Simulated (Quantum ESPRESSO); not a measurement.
# BaO (Fm-3m): a volume series of phonon spectra, part 4 of 9

Aim: how the vibrations of BaO shift with volume, and the expansion that follows.

Quantum ESPRESSO 7.5; DFT LDA, scalar-relativistic, plane waves, GBRV ultrasoft pseudopotentials.

So far. Step 3 (Relaxation): After the last step pw.x solved the final cell once more on a basis chosen for it, which moves the energy without moving the atoms. Step 4 (Self-consistent run): On a basis chosen for the relaxed cell the pressure is 0.008 GPa, small enough for phonons.

The database entry behind the starting cell differs from later determinations by our own check (about 0.7 % short), so it need not match the best structure at ambient conditions.

## (5) Zone-centre response

In a polar crystal the Born charges and ε∞ give the long-range dipole term that a finite supercell misses. They are those of this k-mesh and were not tested on a denser one; where the gap is small they converge slowly, and the LO modes with them.

The input, ph.in:

```
phonons
&INPUTPH
  prefix = 'x'
  outdir = './tmp'
  fildyn = 'x.dyn'
  tr2_ph = 1.0d-18
  epsil  = .true.
/
0.000000000 0.000000000 0.000000000
```

The input, scf.in:

```
&CONTROL
  calculation = 'scf'
  prefix      = 'x'
  outdir      = './tmp'
  pseudo_dir  = './pseudo'
  tprnfor     = .true.
  tstress     = .true.
/
&SYSTEM
  ibrav       = 0
  nat         = 2
  ntyp        = 2
  ecutwfc     = 45.0
  ecutrho     = 270.0
  occupations = 'fixed'
  nbnd        = 10
/
&ELECTRONS
  conv_thr         = 1.0d-12
  mixing_beta      = 0.7
  electron_maxstep = 100
/
ATOMIC_SPECIES
 Ba    137.3270  Ba.upf
 O      15.9990  O.upf
CELL_PARAMETERS angstrom
     0.000000000    2.729157057    2.729157057
     2.729157057    0.000000000    2.729157057
     2.729157057    2.729157057    0.000000000
ATOMIC_POSITIONS crystal
 Ba     0.000000000   0.000000000   0.000000000
 O      0.500000000   0.500000000   0.500000000
K_POINTS automatic
 8 8 8 0 0 0
```

Command:

```bash
$ OMP_NUM_THREADS=1 mpirun -n 8 ph.x -nk 8 -in ph.in > ph.out
```

The log of the run:

```text
[banner, memory and clock lines left out]
Program PHONON v.7.5

     ./tmp/x.save/

     IMPORTANT: XC functional enforced from input :
     Exchange-correlation= PZ
                           (   1   1   0   0   0   0   0)
     Any further DFT definition will be discarded
     Please, verify this is what you really want

     G-vector sticks info

     Check: negative core charge=   -0.000002

     negative rho (up, down):  8.876E-02 0.000E+00
     Reading collected, re-writing distributed wavefunctions in ./tmp/

     Number and degeneracy of irreps per q-point
       N         xq(1)         xq(2)         xq(3)   N irreps
       1   0.000000000   0.000000000   0.000000000       2
        3   3

     Calculation of q =    0.0000000   0.0000000   0.0000000

     phonons

     bravais-lattice index     =            0
     lattice parameter (alat)  =       7.2936  a.u.
     unit-cell volume          =     274.3546 (a.u.)^3
     number of atoms/cell      =            2
     number of atomic types    =            2
     kinetic-energy cut-off    =      45.0000  Ry
     charge density cut-off    =     270.0000  Ry
     convergence threshold     =      1.0E-18
     beta                      =       0.7000
     number of iterations used =            4
     Exchange-correlation= PZ
                           (   1   1   0   0   0   0   0)

     celldm(1)=    7.29361  celldm(2)=    0.00000  celldm(3)=    0.00000
     celldm(4)=    0.00000  celldm(5)=    0.00000  celldm(6)=    0.00000

     crystal axes: (cart. coord. in units of alat)
               a(1) = (  0.0000  0.7071  0.7071 )
               a(2) = (  0.7071  0.0000  0.7071 )
               a(3) = (  0.7071  0.7071  0.0000 )

     reciprocal axes: (cart. coord. in units 2 pi/alat)
               b(1) = ( -0.7071  0.7071  0.7071 )
               b(2) = (  0.7071 -0.7071  0.7071 )
               b(3) = (  0.7071  0.7071 -0.7071 )

     Atoms inside the unit cell:

     Cartesian axes

     site n.  atom      mass           positions (alat units)
        1  Ba    137.3270   tau(    1) = (    0.00000    0.00000    0.00000  )
        2  O      15.9990   tau(    2) = (    0.70711    0.70711    0.70711  )

     Computing dynamical matrix for
                    q = (   0.0000000   0.0000000   0.0000000 )

     49 Sym.Ops. (with q -> -q+G )

     G cutoff =  363.8219  (  20395 G-vectors)     FFT grid: ( 40, 40, 40)
     G cutoff =  242.5479  (  11191 G-vectors)  smooth grid: ( 32, 32, 32)
     number of k points=    29
                       cart. coord. in units 2pi/alat
        k(    1) = (   0.0000000   0.0000000   0.0000000), wk =   0.0039062
        k(    2) = (   0.0883883   0.0883883  -0.0883883), wk =   0.0312500
        k(    3) = (   0.1767767   0.1767767  -0.1767767), wk =   0.0312500
        k(    4) = (   0.2651650   0.2651650  -0.2651650), wk =   0.0312500
        k(    5) = (  -0.3535534  -0.3535534   0.3535534), wk =   0.0156250
        k(    6) = (   0.1767767   0.0000000   0.0000000), wk =   0.0234375
        k(    7) = (   0.2651650   0.0883883  -0.0883883), wk =   0.0937500
        k(    8) = (   0.3535534   0.1767767  -0.1767767), wk =   0.0937500
        k(    9) = (  -0.2651650  -0.4419417   0.4419417), wk =   0.0937500
        k(   10) = (  -0.1767767  -0.3535534   0.3535534), wk =   0.0937500
        k(   11) = (  -0.0883883  -0.2651650   0.2651650), wk =   0.0937500
        k(   12) = (   0.0000000  -0.1767767   0.1767767), wk =   0.0468750
        k(   13) = (   0.3535534   0.0000000   0.0000000), wk =   0.0234375
        k(   14) = (   0.4419417   0.0883883  -0.0883883), wk =   0.0937500
        k(   15) = (  -0.1767767  -0.5303301   0.5303301), wk =   0.0937500
        k(   16) = (  -0.0883883  -0.4419417   0.4419417), wk =   0.0937500
[...]
k(   22) = (   0.3535534   0.1767767   0.0000000), wk =   0.0937500
        k(   23) = (  -0.2651650  -0.4419417   0.6187184), wk =   0.1875000
        k(   24) = (  -0.1767767  -0.3535534   0.5303301), wk =   0.0937500
        k(   25) = (  -0.1767767  -0.5303301   0.7071068), wk =   0.0937500
        k(   26) = (  -0.0883883  -0.4419417   0.6187184), wk =   0.1875000
        k(   27) = (   0.0000000  -0.3535534   0.5303301), wk =   0.0937500
        k(   28) = (  -0.7071068   0.1767767  -0.0000000), wk =   0.0468750
        k(   29) = (  -0.7071068   0.3535534   0.0000000), wk =   0.0234375

     PseudoPot. # 1 for Ba read from file:
     ./pseudo/Ba.upf
     Pseudo is Ultrasoft + core correction, Zval = 10.0
     Using radial grid of  907 points,  7 beta functions with:
                l(1) =   0
                l(2) =   0
                l(3) =   1
                l(4) =   1
                l(5) =   2
                l(6) =   2
                l(7) =   3
     Q(r) pseudized with  6 coefficients,  rinner =    1.700   1.700   1.700
                                                       1.700   1.700   1.700
                                                       1.700

     PseudoPot. # 2 for O  read from file:
     ./pseudo/O.upf
     Pseudo is Ultrasoft + core correction, Zval =  6.0
     Using radial grid of  737 points,  5 beta functions with:
                l(1) =   0
                l(2) =   0
                l(3) =   1
                l(4) =   1
                l(5) =   2
     Q(r) pseudized with  8 coefficients,  rinner =    0.900   0.900   0.900
                                                       0.900   0.900

     Mode symmetry, O_h (m-3m)  point group:

     Electric field:
     Dielectric constant
     Born effective charges as d Force / d E

     Atomic displacements:
     There are    2 irreducible representations

     Representation     1      3 modes -  To be done

     Representation     2      3 modes -  To be done

     Alpha used in Ewald sum =   2.7000

     negative rho (up, down):  8.876E-02 0.000E+00

     Electric Fields Calculation

      thresh= 1.000E-02 alpha_mix =  0.700 |ddv_scf|^2 =  7.468E-08

      thresh= 2.733E-05 alpha_mix =  0.700 |ddv_scf|^2 =  2.829E-09

      thresh= 5.319E-06 alpha_mix =  0.700 |ddv_scf|^2 =  6.018E-11

      thresh= 7.758E-07 alpha_mix =  0.700 |ddv_scf|^2 =  2.687E-12

      thresh= 1.639E-07 alpha_mix =  0.700 |ddv_scf|^2 =  5.520E-14

      thresh= 2.350E-08 alpha_mix =  0.700 |ddv_scf|^2 =  1.537E-16

      thresh= 1.240E-09 alpha_mix =  0.700 |ddv_scf|^2 =  7.641E-18

      thresh= 2.764E-10 alpha_mix =  0.700 |ddv_scf|^2 =  1.208E-20

     End of electric fields calculation

          Dielectric constant in cartesian axis

          (       4.311693149       0.000000000       0.000000000 )
          (       0.000000000       4.311693149       0.000000000 )
          (       0.000000000       0.000000000       4.311693149 )

          Effective charges (d Force / dE) in cartesian axis without acoustic sum rule applied (asr)

           atom    1  Ba    Mean Z*:        2.80139
      Ex  (        2.80139        0.00000       -0.00000 )
      Ey  (        0.00000        2.80139        0.00000 )
      Ez  (        0.00000        0.00000        2.80139 )
           atom    2  O     Mean Z*:       -2.80291
      Ex  (       -2.80291       -0.00000        0.00000 )
      Ey  (       -0.00000       -2.80291       -0.00000 )
      Ez  (       -0.00000       -0.00000       -2.80291 )

          Effective charges Sum: Mean:       -0.00152
             -0.00152        0.00000       -0.00000
              0.00000       -0.00152        0.00000
             -0.00000        0.00000       -0.00152

          Effective charges (d Force / dE) in cartesian axis with asr applied:
           atom    1  Ba    Mean Z*:        2.80215
      E*x (        2.80215        0.00000       -0.00000 )
      E*y (        0.00000        2.80215        0.00000 )
      E*z (        0.00000        0.00000        2.80215 )
           atom    2  O     Mean Z*:       -2.80215
      E*x (       -2.80215       -0.00000        0.00000 )
      E*y (       -0.00000       -2.80215       -0.00000 )
      E*z (       -0.00000       -0.00000       -2.80215 )

     Representation #   1 modes #   1   2   3

     Self-consistent Calculation

      thresh= 1.000E-02 alpha_mix =  0.700 |ddv_scf|^2 =  6.678E-07

      thresh= 8.172E-05 alpha_mix =  0.700 |ddv_scf|^2 =  1.972E-08

      thresh= 1.404E-05 alpha_mix =  0.700 |ddv_scf|^2 =  1.582E-10

      thresh= 1.258E-06 alpha_mix =  0.700 |ddv_scf|^2 =  7.559E-13

      thresh= 8.694E-08 alpha_mix =  0.700 |ddv_scf|^2 =  3.503E-15

      thresh= 5.918E-09 alpha_mix =  0.700 |ddv_scf|^2 =  3.640E-17

      thresh= 6.033E-10 alpha_mix =  0.700 |ddv_scf|^2 =  1.010E-18

      thresh= 1.005E-10 alpha_mix =  0.700 |ddv_scf|^2 =  5.659E-21

     End of self-consistent calculation

     Convergence has been achieved

     Representation #   2 modes #   4   5   6

     Self-consistent Calculation

      thresh= 1.000E-02 alpha_mix =  0.700 |ddv_scf|^2 =  2.145E-07

      thresh= 4.632E-05 alpha_mix =  0.700 |ddv_scf|^2 =  1.366E-08

      thresh= 1.169E-05 alpha_mix =  0.700 |ddv_scf|^2 =  4.167E-10

      thresh= 2.041E-06 alpha_mix =  0.700 |ddv_scf|^2 =  6.152E-13

      thresh= 7.844E-08 alpha_mix =  0.700 |ddv_scf|^2 =  7.265E-15

      thresh= 8.524E-09 alpha_mix =  0.700 |ddv_scf|^2 =  1.212E-16

      thresh= 1.101E-09 alpha_mix =  0.700 |ddv_scf|^2 =  2.577E-18

      thresh= 1.605E-10 alpha_mix =  0.700 |ddv_scf|^2 =  2.975E-20

     End of self-consistent calculation

     Convergence has been achieved

     Number of q in the star =    1
     List of q in the star:
          1   0.000000000   0.000000000   0.000000000

          Dielectric constant in cartesian axis

          (       4.311693149       0.000000000       0.000000000 )
          (       0.000000000       4.311693149       0.000000000 )
          (       0.000000000       0.000000000       4.311693149 )

          Effective charges (d Force / dE) in cartesian axis without acoustic sum rule applied (asr)

           atom    1  Ba    Mean Z*:        2.80139
      Ex  (        2.80139        0.00000       -0.00000 )
      Ey  (        0.00000        2.80139        0.00000 )
      Ez  (        0.00000        0.00000        2.80139 )
           atom    2  O     Mean Z*:       -2.80291
      Ex  (       -2.80291       -0.00000        0.00000 )
      Ey  (       -0.00000       -2.80291       -0.00000 )
      Ez  (       -0.00000       -0.00000       -2.80291 )

          Effective charges Sum: Mean:       -0.00152
             -0.00152        0.00000       -0.00000
              0.00000       -0.00152        0.00000
             -0.00000        0.00000       -0.00152

          Effective charges (d Force / dE) in cartesian axis with asr applied:
           atom    1  Ba    Mean Z*:        2.80215
      E*x (        2.80215        0.00000       -0.00000 )
      E*y (        0.00000        2.80215        0.00000 )
      E*z (        0.00000        0.00000        2.80215 )
           atom    2  O     Mean Z*:       -2.80215
      E*x (       -2.80215       -0.00000        0.00000 )
      E*y (       -0.00000       -2.80215       -0.00000 )
      E*z (       -0.00000       -0.00000       -2.80215 )

     Diagonalizing the dynamical matrix

     q = (    0.000000000   0.000000000   0.000000000 )

 **************************************************************************
     freq (    1) =      -0.127787 [THz] =      -4.262511 [cm-1]
     freq (    2) =      -0.127787 [THz] =      -4.262511 [cm-1]
     freq (    3) =      -0.127787 [THz] =      -4.262511 [cm-1]
     freq (    4) =       3.161201 [THz] =     105.446331 [cm-1]
     freq (    5) =       3.161201 [THz] =     105.446331 [cm-1]
     freq (    6) =       3.161201 [THz] =     105.446331 [cm-1]
 **************************************************************************

     Mode symmetry, O_h (m-3m)  point group:

     freq (   1-   3) =         -4.3  [cm-1]   --> T_1u G_15  G_4- I
     freq (   4-   6) =        105.4  [cm-1]   --> T_1u G_15  G_4- I
```

The job ended after 36 s (8 MPI ranks of Arm Neoverse V1, shared host).

This step gave:

```yaml
gamma_frequencies: -4.26, -4.26, -4.26, 105.5, 105.5, 105.5 cm⁻¹ (negative: imaginary)
gamma_symmetry: T_1u G_15 G_4- I, T_1u G_15 G_4- I, T_1u G_15 G_4- I, T_1u G_15 G_4- I, T_1u G_15 G_4- I, T_1u G_15 G_4- I
```

ε∞:

```
4.31 0.00 0.00
0.00 4.31 0.00
0.00 0.00 4.31
```

Born charge (rows field, columns displacement), before the sum rule (e), principal values of the symmetric part by kind of site:

| atom | atoms with these values | low | middle | high | mean |
| --- | --- | --- | --- | --- | --- |
| Ba1 | 1 | 2.80 | 2.80 | 2.80 | 2.80 |
| O2 | 1 | -2.80 | -2.80 | -2.80 | -2.80 |

In full for O2:

```
-2.80  0.00  0.00
 0.00 -2.80  0.00
 0.00  0.00 -2.80
```

The Born charges sum to zero within 0.0015 e; the rest is removed before use. Acoustic frequencies in this log differ from zero by the error of the sum rule, which ph.x does not impose.

[end of part 4 of 9]

[Logs are printed without paths, hosts, clocks, repeated set-up lines and the standing remarks that a program may print on its own settings, such as how far it seeks lower states.]

[Hosts, paths, dates, database ids (printed as entryN), source tags and the programs' standing remarks are cut or masked in the printed files.]

[A step with changed settings may run another functional than the one named; its input shows which.]

[Of the runs on displaced cells, only some may be shown.]
